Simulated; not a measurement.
# Na_i (8-fold void) (−1) in a 54-atom cell of NaI (Fm-3m), part 2 of 2

Aim: the structure, spin and electronic states of Na_i (8-fold void) in NaI (Fm-3m) with charge −1. The model is a cell of 54 host atoms with 1 Na put in.

Plane-wave PAW DFT, PBEsol; relaxation and single points of a defect supercell at fixed charge in a uniform background.

So far: The structure; Geometry, PBEsol.

### 3. Single point

Level of this step: plane-wave PAW DFT, PBEsol; single point of a charged defect supercell on the structure relaxed with PBEsol; PAW set soft_1.

Defect states can disperse in a cell of this size, so the energy is taken again at a 2×2×2 shifted mesh, on the relaxed structure. This run also reports how far each state near the gap is spread, and the spin density at the nuclei.

The sampling is now a 2×2×2 shifted mesh.

qm1_M2.point/input.yaml

```yaml
crystal:
  checkpoint: "../qm1_M2.relax.run"
  host: checkpoint
total_charge: -1
basis:
  ecutwfc: 420
  xc_grid: 2
hamiltonian:
  xc: pbesol
  pseudopotentials: { kind: paw, paw: { folder: soft_1 }, xc_functional: pbe }
kpoints:
  mp_grid: { grid: [2, 2, 2], shift: [0.5, 0.5, 0.5] }
magnetization:
  spin_polarized: true
  initial_magnetization: 2
  spin_locking: { lock_magnetization: hard }
scf:
  occupations: { method: fermi_dirac, width: 0.01 }
  max_iter: 100
output:
  forces: true
  eigenvalues: true
  charged_corrections:
    epsilon: 3.48
    static_epsilon: 7.34
    defect_position: [0.75, 0.083333, 0.75]
  eigenstates: { localisation: true }
  populations: true
  efg: {}
  band_densities: [{ bands: [v1, v1] }, { bands: [c1, c1] }]
  write_density: true
  write_potential: true
  volumetric_format: npy
checkpoint:
  read: "../qm1_M2.relax.run"
  write: "../qm1_M2.point.run"
  compress: false
  write_wavefunctions: false
  write_every: 100000
```

Command:

```console
$ dft run input.yaml --threads 4 --pin off --max-ram 15073MiB --backend cpu --events-out ev --progress --plain --runs-dir out
```

Numbers of over 12 decimals in the logs are rounded to 6 here.

Log:

```text
[...]
crystal.checkpoint: the structure is that of <dir>, a `relax` run, at its step 10: its result, under pbesol at a charge of -1 e; 55 atoms read, 0 with a starting moment; crystal.structure_sha256 for this input is
I: output.efg is read without spin–orbit coupling, which moves field gradients at and beside such atoms by some per cent and up to a factor of two; PAW files take it under magnetization.noncollinear and magnetization.spin_orbit
[...]
Crystal: 55 atoms, lattice volume = 1771.634 Å³
Basis set: ecut = 420 eV, 34621 PW (Γ), exchange–correlation on 192×192×192 points (8 copies of the dense FFT grid, shifted against one another)
Bands: 429, of which v1, the nominal top of the filled ones, is band 356 counted from 1 (355 counted from 0)
Symmetry: 1 space group operations
[...]
k-points: 4 of 8 (time reversal used)
[...]
Starting moments: Σ|m| = 2 μB on 55 of 55 sites; this step starts from the density that it was given
[...]
SCF iter   7: F=-242057.072023 eV  HF=-242057.072023 eV  |F-HF|=2.76e-9  |Δ(HF+E_count)|=   5.18e-8  Δρ=3.25e-7 (↑3.25e-7 ↓3.05e-7)  dr2=9.14e-9  dr2_m=3.95e-10  M=2.000 μB ∫|m|=2.027 μB  ethr=1.40e-11  ⟨swp⟩=19.6  Hψ=25761  notcnv=0
SCF 1 converged in 7 iterations: F = -242057.072023 eV  dr2 = 9.14e-9
[...]
SCF converged after 7 iterations
Stability checked in part: among states of this total moment the steps that led to this state did not find it unstable. No probe was made; neither looks for a lower state of another moment (fixed_total_moment; see scf.lower_state_search)
Magnetization: 2.0000 μB (357.0000 up, 355.0000 down)
Absolute magnetization: 2.0177 μB (∫|ρ↑−ρ↓|, with the PAW one-centre terms)
[...]
Per-site moments (μB) at R_I (Å): [(0.016659, 1.315260), (0.00601755, 1.315889), (0.010447, 1.306755), [... 52 left out ...]
Free energy (F): -242057.072023 eV
[...]
Internal energy: -242057.072008 eV  (E = F + TS)
E sigma→0 (E₀):  -242057.072016 eV
Entropy (-TS):   -0.000016 eV (-0.000 meV/atom)
Fermi energy:    7.466212 (↑ 7.869662, ↓ 5.245200) eV
[...]
--- Forces (eV/Å), atoms counted from 1 ---
  atom   1  Na     0.00457880    -0.00315679     0.00468029
  atom   2  I     -0.00820406     0.00182278    -0.00743657
  [... 2 atoms left out ...]
  atom   5  Na    -0.00004340    -0.00389089    -0.00252739
  [... 13 atoms left out ...]
  atom  19  Na     0.00038335     0.00000132    -0.00028049
  [... 4 atoms left out ...]
  atom  24  I     -0.03371304     0.01349372     0.01052794
  [... 12 atoms left out ...]
  atom  37  Na    -0.00253282    -0.00374295     0.00010662
  [... 2 atoms left out ...]
  atom  40  I      0.01018552     0.01414927    -0.03425288
  atom  41  Na    -0.00301082    -0.00317313    -0.00298998
  atom  42  I      0.00765013     0.00957817     0.00659065
  [... 4 atoms left out ...]
  atom  47  Na    -0.00239589    -0.00093503    -0.00294050
  [... 6 atoms left out ...]
  atom  54  I      0.01150759    -0.03190486     0.01186967
  atom  55  Na     0.00331729     0.00153067     0.00311747
  max |Σ_I F_I| component: 5.84e-6 eV/Å
--- PAW observables at the nuclei: V_zz in 10²¹ V/m², potentials from the cell's mean, atoms counted from 1 ---
  [... 8 lines on atoms farther from the defect left out ...]
  atom   5  Na V_zz =    +0.286562   η = 0.1431   by run symmetry: allowed
            electrostatic potential = -976.300511 V   contact ρ = 5895.409821 e/Å³   contact ρ_s (e/Å³): all electrons +0.280664, valence +0.272140
  [... 26 lines on atoms farther from the defect left out ...]
  atom  19  Na V_zz =    -0.108582   η = 0.1493   by run symmetry: allowed
[...]
atom  24  I  V_zz =    -5.499979   η = 0.3970   by run symmetry: allowed
[...]
atom  37  Na V_zz =    +0.285804   η = 0.1385   by run symmetry: allowed
[...]
atom  40  I  V_zz =    -5.494016   η = 0.3927   by run symmetry: allowed
[...]
atom  41  Na V_zz =    +0.008344   η = 0.1601   by run symmetry: allowed
[...]
atom  42  I  V_zz =    +5.374783   η = 0.0025   by run symmetry: allowed
[...]
atom  47  Na V_zz =    +0.286573   η = 0.1439   by run symmetry: allowed
[...]
atom  54  I  V_zz =    -5.506017   η = 0.3929   by run symmetry: allowed
[...]
atom  55  Na V_zz =    +0.076029   η = 0.0584   by run symmetry: allowed
[...]
--- Charged-cell corrections in eV (Makov–Payne, q = -1.000 e, ε = 3.480 of the electrons, 7.340 with the ions) ---
[...]
E_corr1          = +0.493845  (monopole, q²α_M/2εL)
  F Makov-Payne    = n/a  (the rows are of the electrons' constant alone; dft place-levels tells what screens the charge)
[...]
--- Band table (eV; the first three rows and the last of 8) ---
[...]
[... further k-points left out ...]
--- Löwdin populations: 55 sites ---
  site symbol       q [e]    m [muB]
     0     Na      8.4322     0.0480
     1      I     17.5767     0.0085
  [... 2 atoms left out ...]
     4     Na      8.4187     0.0358
  [... 13 atoms left out ...]
    18     Na      8.4156     0.0296
  [... 4 atoms left out ...]
    23      I     17.5614     0.0269
  [... 12 atoms left out ...]
    36     Na      8.4187     0.0358
  [... 2 atoms left out ...]
    39      I     17.5614     0.0269
    40     Na      8.6660     0.3539
    41      I     17.5685     0.0144
  [... 4 atoms left out ...]
    46     Na      8.4185     0.0353
  [... 6 atoms left out ...]
    53      I     17.5613     0.0269
    54     Na      8.5990     0.2456
  spilling = 0.001914 (of n_electrons = 712.000000)
--- Band densities, each state counted as filled ---
  window                                       electrons  max residual (eV)  cut levels
  bands: [v1, v1]                    1.000000 + 1.000000             1.6e-4           0
  bands: [c1, c1]                    1.000000 + 1.000000             1.4e-4           0
```

Run time: 8.3 min. Hardware: 4 threads of Arm Neoverse V2, shared host; peak memory 13 GiB; 31 min of CPU time.

Under PBEsol at a 2×2×2 shifted mesh the largest force component on this structure is 0.03 eV/Å.

States next to the filling edge at the first k-point, on the run's own zero (eigenstates.tsv). The participation number counts the atoms that a state is spread over, of 55; bands count from 0.

```
spin  band  energy (eV)  occupation  participation  largest share on  share
down   349        3.120        1.00           22.3               I30   0.08
down   350        3.172        1.00           15.6                I2   0.10
down   351        3.193        1.00           26.4               I14   0.07
down   352        3.193        1.00           26.3               I10   0.07
down   353        3.329        1.00           23.2                I2   0.10
down   354        3.329        1.00           23.1               I44   0.10
down   355        7.155        0.00           52.2              Na41   0.03
down   356        8.084        0.00           34.9              Na55   0.08
down   357        8.176        0.00           33.6              Na41   0.10
down   358        8.221        0.00           31.5               Na5   0.09
down   359        8.222        0.00           31.6              Na47   0.11
  up   351        3.182        1.00           26.9               I14   0.06
  up   352        3.182        1.00           26.8               I10   0.06
  up   353        3.318        1.00           23.9                I2   0.10
  up   354        3.318        1.00           23.9               I44   0.09
  up   355        6.984        1.00           30.6              Na41   0.11
  up   356        7.613        1.00           12.4              Na41   0.22
  up   357        8.058        0.00           39.5              Na41   0.05
  up   358        8.154        0.00           28.1               Na5   0.10
  up   359        8.155        0.00           28.2              Na47   0.12
  up   360        8.210        0.00           47.0                I8   0.04
  up   361        8.304        0.00           42.5               I42   0.04
```

Under PBEsol at the first k-point of a 2×2×2 shifted mesh, the highest filled state is spin up, spread over 12 of 55 atoms, and the lowest empty one, 0.46 eV below it, is spin down, spread over 52 of 55 atoms.

Valence electrons by atom (Löwdin), nearest atoms first, with the excess over far atoms of the same element, which can also hold differences between inequivalent host sites (the log counts sites from 0):

```
atom  distance from the centre (Å)  electrons  excess
Na55                          0.67      8.599   0.178
 I42                          2.58     17.568  -0.004
Na47                          3.04      8.418  -0.003
Na37                          3.04      8.419  -0.003
 I24                          3.04     17.561  -0.012
 I54                          3.05     17.561  -0.012
 Na5                          3.05      8.419  -0.002
 I40                          3.05     17.561  -0.012
```

The largest moments in the atoms' spheres: Na41 0.12, Na55 0.08, I40 0.02, I54 0.02, I24 0.02, Na43 0.02 μB.

Isotropic hyperfine couplings from the contact spin densities (Fermi contact term with core polarisation, no dipolar part), the largest:

```
atom  isotope  distance from the centre (Å)  contact spin density (e/Å³)  A (MHz)
 I54     127I                          3.05                         5.33    355.5
 I40     127I                          3.05                         5.32    354.9
 I24     127I                          3.04                         5.32    354.7
 I42     127I                          2.58                         4.83    322.6
 I52     127I                          5.50                         3.76    251.0
 I36     127I                          5.50                         3.76    250.7
 I22     127I                          5.50                         3.75    250.5
Na41     23Na                          3.66                         2.72    238.0
 I38     127I                          6.97                         3.13    208.8
  I6     127I                          6.97                         3.13    208.7
```

Spin density in the ac plane at fractional y = 0.083, through the centre, with atoms of Na within 0.45 Å of it.

Ten even steps from '0' (-0.01 × 1e-2 e/Å³) to '9' (3.86 × 1e-2 e/Å³), each cell a mean:
```
00000000000000000000000000000000000000
00000000000000000000000000000000000000
00000000000000000000000000000000000000
00000000000000000000000000000000000000
00000000000000000000000000000000000000
00000000000000000011233320000000000000
00000000000000000012356763241000000000
00000000000000000001346898521000000000
00000000000000000000134699963100000000
00000000000000000000012357775310000000
00000000000000000000000124454210000000
00000000000000000000000011222100000000
00000000000000000000000000011100000000
00000000000000000000000000000000000000
00000000000000000000000000000000000000
00000000000000000000000000000000000000
00000000000000000000000000000000000000
00000000000000000000000000000000000000
00000000000000000000000000000000000000
00000000000000000000000000000000000000
00000000000000000000000000000000000000
00000000000000000000000000000000000000
00000000000000000000000000000000000000
00000000000000000000000000000000000000
```
Columns run along a (13.6 Å), rows up along c (13.6 Å). Atoms in or near the plane, at fractional coordinates: Na at (0.73, 0.73).

Valence density in the ac plane at fractional y = 0.083, through the centre, with atoms of Na within 0.45 Å of it. It is the smooth field of the valence electrons, not physical close to the nuclei.

Values in units of 1e0 e/Å³, 13 rows by 16 columns, each cell a mean:
```
0.1 0.1 0.2 0.1 0.1 0.1 0.1 0.2 0.2 0.1 0.1 0.1 0.2 0.2 0.1 0.1
0.0 0.1 0.5 0.6 0.2 0.0 0.1 0.2 0.4 0.2 0.0 0.1 0.3 0.7 0.4 0.1
0.0 0.0 0.2 0.4 0.2 0.1 0.0 0.0 0.1 0.1 0.2 0.5 0.1 0.4 0.5 0.2
0.0 0.0 0.0 0.1 0.1 0.0 0.0 0.0 0.0 0.0 0.3 7.5 1.9 0.1 0.1 0.1
0.1 0.1 0.1 0.1 0.1 0.1 0.0 0.1 0.1 0.0 0.0 0.2 0.3 0.1 0.0 0.1
0.0 0.1 0.4 0.4 0.1 0.0 0.1 0.3 0.3 0.1 0.0 0.0 0.1 0.2 0.2 0.1
0.0 0.1 0.3 0.5 0.3 0.1 0.0 0.2 0.4 0.3 0.1 0.0 0.0 0.2 0.4 0.2
0.0 0.0 0.0 0.1 0.1 0.0 0.0 0.0 0.1 0.1 0.1 0.0 0.0 0.0 0.1 0.1
0.0 0.0 0.1 0.0 0.1 0.1 0.0 0.1 0.0 0.1 0.1 0.0 0.0 0.0 0.0 0.1
0.1 0.1 0.3 0.3 0.1 0.1 0.1 0.3 0.3 0.1 0.1 0.1 0.2 0.3 0.2 0.1
0.0 0.1 0.4 0.6 0.2 0.0 0.0 0.3 0.6 0.4 0.1 0.0 0.2 0.6 0.5 0.1
0.0 0.0 0.1 0.2 0.2 0.1 0.0 0.0 0.2 0.2 0.1 0.0 0.0 0.1 0.3 0.1
0.0 0.0 0.0 0.0 0.1 0.0 0.0 0.0 0.0 0.1 0.1 0.0 0.0 0.0 0.0 0.1
```
Columns run along a (13.6 Å), rows up along c (13.6 Å). Atoms in or near the plane, at fractional coordinates: Na at (0.73, 0.73).

Electrostatic potential energy in the ac plane at fractional y = 0.083, through the centre, with atoms of Na within 0.45 Å of it. With pseudopotentials it is smooth inside the atoms' cores, unlike the true potential.

Ten even steps from '0' (-11 eV) to '9' (9 eV), each cell a mean:
```
78899999887667889889988777889999998766
77888667888777888777788888888766788877
88887411378888888865678988888730036888
99998620047999999987678888888850002789
99999975457899999999988876668886313689
99999998888999999999999873002688877889
99999999888889999999999984000168888888
88999999877778999999999998520157888877
77899999887667899999988899887778888877
77888767888777888888888889999988888887
88888521368888888754578889999998777888
99998730037899999863357899999998755789
99999986457899999987667899999999876789
99999999888999999999888899999999998889
99999999888889999999988889999999998888
88999999887778999999987777899999988777
68899999887667899999987666789999998766
77888767888777888766788877788876778877
88887511368888888740147888888862026888
99998730037899999862015899999974002689
99999986457899999997656899999998644689
99999999888999999999888899999999988889
99999999888899999999988888999999998888
89999999887778999999987777899999988777
```
Columns run along a (13.6 Å; values clipped at the 3rd and 97th percentile), rows up along c (13.6 Å). Atoms in or near the plane, at fractional coordinates: Na at (0.73, 0.73).

From the caveats of place-levels on the PBEsol run of this state at a 2×2×2 shifted mesh, each cut to its opening words:

- charge −1 (2 μB): how wide its charge is, is not read beside other atoms or cores, and a band state would take no correction
- charge −1 (2 μB): its displacements don't fall off away from the defect: farther atoms stand 0.062 Å off the host's places
- charge −1 (2 μB): its moments are held at its close (magnetization.spin_locking), by a field of 0.312 eV a Bohr magneton, and its energy and levels are of the state that this [...]

### 4. Outcome

| Quantity | Value |
| --- | --- |
| charge | −1 |
| total moment | 2.00 μB, locked in the input |
| energy over the lowest state of this charge, uncorrected | 0.21 eV |
| energy gained in the first finished relaxation of this state as set up | 1.03 eV, from the start as set up |
| largest displacement from the places given at the start | 0.89 Å |
| neighbours of Na55 | I 2.96, I 2.96, I 2.96, Na 2.99, I 3.25, Na 3.33, Na 3.33, Na 3.33 Å |
| highest filled state at the first k-point | spin up, spread over 12 of 55 atoms |
| lowest empty state at the first k-point | 0.46 eV below it, spin down, spread over 52 of 55 atoms |

**Reading.** At charge −1 the cell relaxes by 1.03 eV from its start (a figure that depends in part on that start) in its first finished relaxation; after the last one (PBEsol) atoms stand up to 0.89 Å from the places given at the start; at the first k-point the highest filled state is spread over 12 of 55 atoms and the lowest empty one lies 0.46 eV below it. place-levels (PBEsol) holds charge −1 at 0 μB (lowest) and 2 μB (0.23 eV over the lowest), and puts (0/−1) at 3.61 eV (with band filling) (no change of the lowest state) above the valence top, with a gap of 3.59 eV. Another run of this charge, with another spin or start, lies 0.21 eV lower under PBEsol at a 2×2×2 shifted mesh, so this is not the ground state. The energy fell by 1.031 eV from the randomly displaced start; against the sites as typed, Na41 ends farthest off, by 0.89 Å, once the mean shift is taken out. Na55 ends 0.67 Å from where it was put, so the defect's name tells the start alone. Under PBEsol the spin or a carrier reads as spread out; as far as it is, those hyperfine couplings shrink as the cell grows and aren't those of a centre alone. What this leaves open: PBEsol makes the gap too small and tends to spread out bound carriers; spin–orbit coupling, which can matter with heavy atoms, is left out.

[Logs are printed without paths, hosts, clocks, repeated set-up lines and the standing remarks that a program may print on its own settings, such as how far it seeks lower states.]

[Hosts, paths, dates, database ids (printed as entryN), source tags and the programs' standing remarks are cut or masked in the printed files.]

[A defect's name tells the site on which it was built; relaxed atoms can leave that site.]

[For some hosts the program warned that the k-mesh of the response run may be too coarse for force constants and the static dielectric constant; such warnings are not shown here.]
